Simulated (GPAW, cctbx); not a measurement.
## How far are the atoms of Cu2O from free atoms?

Question: by how much does bonding change the X-ray structure factors of Cu2O, how firmly does DFT give the change, and what does a routine refinement make of it?

**Measured cell.** a = 4.267 Å, by powder X-ray diffraction, Cu K-alpha (“Magnetic properties of undoped Cu2O fine powders with magnetic impurities and/or cation vacancies”, 2008, arxiv:0812.2079).

The start was typed in with rough parameters and relaxed. All numbers below are calculated, apart from the measured values cited.

### 1. Find the equilibrium geometry

The density hangs on the geometry, so cell and atoms are relaxed first, with the symmetry held. The cutoff is set higher than for the density because stress converges slowly with plane waves.

Settings: GPAW 26.7.0, PBE, 900 eV, 5×5×5 k-points, Fermi–Dirac width 0.05 eV, BFGS to 0.03 eV/Å.

```text
cell
1.0
     4.300000000    0.000000000    0.000000000
     0.000000000    4.300000000    0.000000000
     0.000000000    0.000000000    4.300000000
Cu O
4 2
Direct
0.250000000 0.250000000 0.250000000
0.750000000 0.750000000 0.250000000
0.750000000 0.250000000 0.750000000
0.250000000 0.750000000 0.750000000
0.000000000 0.000000000 0.000000000
0.500000000 0.500000000 0.500000000
```

```console
$ OMP_NUM_THREADS=1 mpirun -n 8 gpaw python run.py > gpaw.log
```

```text
BFGS:    0      -27.505331        0.182368
BFGS:    1      -27.506799        0.169806
BFGS:    2      -27.517640        0.001036
cell  4.3272 4.3272 4.3272  90.00 90.00 90.00
volume 81.025 A^3, largest force 0.000 eV/A, largest stress 0.01 GPa
```

After 2 steps the volume has changed by +1.9 % and the energy by -0.012 eV; the largest stress left is 0.01 GPa. It took 44 s on 8 cores of Arm Neoverse N1 (shared host), peak memory 1.5 GiB.

Relaxed structure: Pn-3m (no. 224, origin choice 1), a = 4.3272 Å, b = 4.3272 Å, c = 4.3272 Å, α = 90.00°, β = 90.00°, γ = 90.00°.

| atom | mult. | x | y | z |
| --- | --- | --- | --- | --- |
| Cu1 | 4 | 1/4 | 1/4 | 1/4 |
| O1 | 2 | 0 | 0 | 0 |

The relaxed a is +1.4 % from the measured value; the calculation has no thermal expansion or zero-point motion.

### 2. The all-electron density

X-rays see the whole electron density, so the PAW density is rebuilt with its core regions. Subtracting spherical free atoms from the same code cancels the cores and leaves the deformation density Δρ, the part due to bonding.

Settings: PBE, 550 eV, 5×5×5 k-points, Fermi–Dirac width 0.05 eV; primitive cell of 6 atoms.

```console
$ OMP_NUM_THREADS=1 mpirun -n 8 gpaw python run.py > gpaw.log
```

```text
|iter:   1|       0s |  -32.776910 | +0.07 |       |
|iter:   2|       2s |  -30.340834 | -1.50 | -0.97 |
|iter:   3|       3s |  -27.050580 | -0.92 | -1.09 |
...
|iter:   7|       8s |  -26.953717c| -5.69 | -3.09 |
|iter:   8|       9s |  -26.953733c| -5.68 | -3.40 |
|iter:   9|      11s |  -26.953733c| -7.46c| -4.39c|
```

```text
grid (48, 48, 48)  electrons 132.000  moved by bonding 1.186 e
deformation density beyond 0.5 A of the nuclei: max 0.238, min -0.595 e/A^3
atom        x       y       z   Voronoi charge  moment
Cu1    0.2500  0.2500  0.2500      0.195       0.00
Cu2    0.7500  0.7500  0.2500      0.195       0.00
Cu3    0.7500  0.2500  0.7500      0.195       0.00
Cu4    0.2500  0.7500  0.7500      0.195       0.00
O 5    0.0000  0.0000  0.0000     -0.390       0.00
O 6    0.5000  0.5000  0.5000     -0.390       0.00
mean inner potential of superposed free atoms 15.635 V
total magnetic moment 0.000 muB
```

Deformation density in a plane through the shortest contact of the Cu atom at the origin, in 0.01 e/Å³ (clipped at ±99); x from -1.6 to 3.5 Å, y from 2.4 down to -2.4 Å:

```text
 -1  -1   0   1   1   1   0   0   0   0   0  -5 -25 -27  -5   1
 -1  -1  -1  -1   0   0   0   1   1   1   0   .   .   .  -4  -1
 -1  -1  -1   0   0   1   1   0   0   0  -3   .   .   .  -2   1
  0  -1  -1  -1   0   1   0   0   0   0  -4 -27 -42  -6  -1   0
  3   3   0  -2  -1   0  -1  -1   2   6  11  11   2  -2  -1   0
  5  11   2 -13   6   .  -7  -7   9  14   .  19  11   3  -1  -1
  .  23   2 -48   .   .   . -17  15   .   .   .   6   3  -1  -1
  9  12   2 -13   5   .  -7  -7   9  11   .   8   8   3   0  -1
  8   5   0  -1  -1   0  -1  -1   1   3   4   6   6   1   0   0
 -1   1   0   0   1   0   0  -1  -1  -1   0   0   1   0   0   0
 -1   0   0   1   1   0   0  -1  -1  -1  -1   0   0   0   1   1
  1   1   1   0   0   0   0  -1  -1  -1  -1   0   0   1   0   0
  0   0   0   0   0   1   1   0   0  -1  -1   0   1   0   0   0
```

Atoms in or within 0.15 Å of the plane: Cu (0.0, 0.0), Cu (2.5, 1.8), O (1.9, 0.0) Å. Dots mark points within about 0.45 Å of a nucleus; large values next to them are atomic features.

O gains most (-0.39 e) and Cu loses most (+0.20 e), as electronegativity suggests. Such charges fall far short of formal ones, since overlapping free atoms already put density on their neighbours. Along the shortest contact from the Cu atom at the map's origin, Cu–O at 1.87 Å, Δρ is +0.04 e/Å³ at the midpoint and highest, +0.23, 1.30 Å from Cu (points within 0.5 Å of a nucleus left out): little sits at the middle, as in a polar contact, whose build-up shifts to the more electronegative atom. At the midpoints of other shortest contacts it is +0.03 (Cu–Cu, 3.06 Å) e/Å³. Point values carry grid noise of about 0.01 e/Å³. The run needed 9 iterations, 24 s.

### 3. From the density to structure factors

The Fourier components of Δρ, added to those of the free atoms, give the static X-ray structure factors; the Mott–Bethe relation turns them into the Fourier components V of the potential that fast electrons feel.

```text
static structure factors of the conventional cell: F in electrons, V (Mott-Bethe) in volts
   h  k  l      d  |F| table  |F| free   |F| DFT   change   |V| free  |V| DFT  change %
   0  1  1  3.0598    12.492    12.412    12.829    0.417     1.900    1.679    -11.6
   1  1  1  2.4983    94.136    93.546    93.091   -0.455     7.928    8.089      2.0
   0  2  0  2.1636    79.360    78.762    77.904   -0.858     5.624    5.851      4.0
   1  2  1  1.7666     8.641     8.607     8.867    0.259     1.305    1.259     -3.5
   0  2  2  1.5299    83.205    82.749    82.620   -0.128     6.521    6.538      0.3
   1  2  2  1.4424     0.000     0.000     0.146    0.146     0.000    0.017        -
   0  3  1  1.3684     6.656     6.662     6.805    0.143     0.989    0.974     -1.5
   1  3  1  1.3047    68.137    67.908    67.787   -0.121     4.631    4.643      0.3
   2  2  2  1.2492    59.981    59.791    59.759   -0.031     3.549    3.552      0.1
   1  3  2  1.1565     5.502     5.524     5.410   -0.114     0.793    0.801      1.1
   0  4  0  1.0818    63.881    63.873    63.865   -0.008     4.510    4.511      0.0
   2  3  2  1.0495     0.000     0.000     0.124    0.124     0.000    0.008        -
   1  4  1  1.0199     4.777     4.803     4.765   -0.038     0.659    0.661      0.3
   0  3  3  1.0199     4.777     4.803     4.590   -0.213     0.659    0.671      1.9
```

The largest X-ray change among the ordinary reflections is -0.86 e on 020, 1.1 % of |F|. For electrons V goes as (Z − F)/g², so a change of F counts against Z − F, which is small at low angle and wherever the atoms' terms cancel: |V| of 011 moves by -11.6 % (1.90 to 1.68 V) against +3.4 % in |F|. 122 and 232 vanish for spherical atoms and reach 0.15 and 0.12 e through aspherical density alone. The tabulated Hartree–Fock atoms differ from the free DFT atoms by up to 0.60 e, so the choice of reference atom matters too.

### 4. Which functional?

The same geometry is run with other functionals, to see whether the bonding signal is larger than the spread between approximations. Free atoms are LDA for LDA and PBE otherwise; meta-GGAs and hybrids keep PBE cores. Any other changed setting is in the row's label.

```csv
run,ΔF 020 (e),ΔF 111 (e),ΔF 011 (e),q(O) (e),moved (e),time
PBE,-0.858,-0.455,+0.417,-0.390,1.186,24 s
LDA,-0.839,-0.474,+0.392,-0.378,1.142,14 s
RPBE,-0.845,-0.428,+0.433,-0.396,1.200,14 s
r2SCAN,-0.795,-0.369,+0.467,-0.417,1.270,2 min
PBE 300 eV,-0.718,-0.473,+0.292,-0.346,1.511,12 s
PBE 750 eV,-0.859,-0.452,+0.420,-0.390,1.180,29 s
PBE 2×2×2,-0.844,-0.439,+0.442,-0.400,1.187,11 s
PBE 150 eV (unsound),+0.111,-0.517,-0.342,-0.057,4.115,8.6 s
```

At the base's settings ΔF(020) spans -0.858 to -0.795 e, a spread of 7 % of the PBE value; over the three listed reflections the spread is at most 23 %, so sign and size hold across the functionals. The run marked unsound (cutoff far too low) misses ΔF(020) by 0.969 e. Times are from shared hosts.

### 5. Refining ordinary atoms against data with bonding

Routine crystallography fits spherical atoms. To see the bias, intensities are simulated from tabulated atoms plus the DFT change ΔF, so that bonding alone can misfit (4842 reflections of the full sphere, merged to the counts below, to 0.4 Å, 0.5 % proportional noise plus counting noise, assumed isotropic U as listed, Δρ smeared by the mean U) and refined with cctbx over different ranges.

| range | data | R1 | GooF | U Cu1 (true 0.0098) | U O1 (true 0.0143) | largest shift (Å) | Δρ max, min (e/Å³) |
| --- | --- | --- | --- | --- | --- | --- | --- |
| all data | 149 | 0.0048 | 1.46 | 0.0098 | 0.0142 | 0.0000 | 0.18, -0.31 |
| low resolution, d > 0.84 | 21 | 0.0041 | 2.69 | 0.0096 | 0.0143 | 0.0000 | 0.14, -0.11 |
| high order, d < 0.75 | 121 | 0.0052 | 1.11 | 0.0098 | 0.0142 | 0.0000 | 0.13, -0.14 |
| occupancies free, d > 0.7 | 35 | 0.0033 | 1.85 | 0.0097 | 0.0153 | 0.0000 | 0.09, -0.15 |

With all data GooF is 1.46, so the misfit of spherical atoms stands above the noise; the top residual peak lies 0.76 Å from O and 1.77 Å from Cu. No U is off by more than 3 s.u. at low resolution. Symmetry fixes every coordinate, so the shifts are zero by construction. With Cu1 held at 1 and the scale free, the other occupancies refine to O1 1.027(0.007), on sites that are all full: they absorb part of the misfit, and only ratios to the fixed site mean anything. Reflections that vanish for spherical atoms get no phase and drop out of the difference map, which therefore understates the bond peaks.

### 6. Answer

Bonding moves 1.19 e in the primitive cell of Cu2O and changes the ordinary structure factors of the conventional cell in the table above by at most 0.86 e (020, 1.1 %), and among reflections above 2 % of the strongest by up to 4.4 % (033); it gives 122, zero for spherical atoms, 0.15 e. The shortest bond, Cu–O, has Δρ = +0.04 e/Å³ at its midpoint, low for a shared bond; with the charge transfer this is a polar contact. At the base's settings ΔF(020) spans -0.858 to -0.795 e, a spread of 7 % of the PBE value; over the three listed reflections the spread is at most 23 %, so sign and size hold across the functionals. With all data GooF is 1.46, so the misfit of spherical atoms stands above the noise. Limits: static density, frozen cores, no spin–orbit coupling; no Hubbard U on Cu.

[Outputs are excerpts: Python notices, other lines and further rows are left out; steps that failed or that the build refused (PBEsol, TPSS) are not shown.]

[Logs are printed without paths, hosts, clocks, repeated set-up lines and the standing remarks that a program may print on its own settings, such as how far it seeks lower states.]
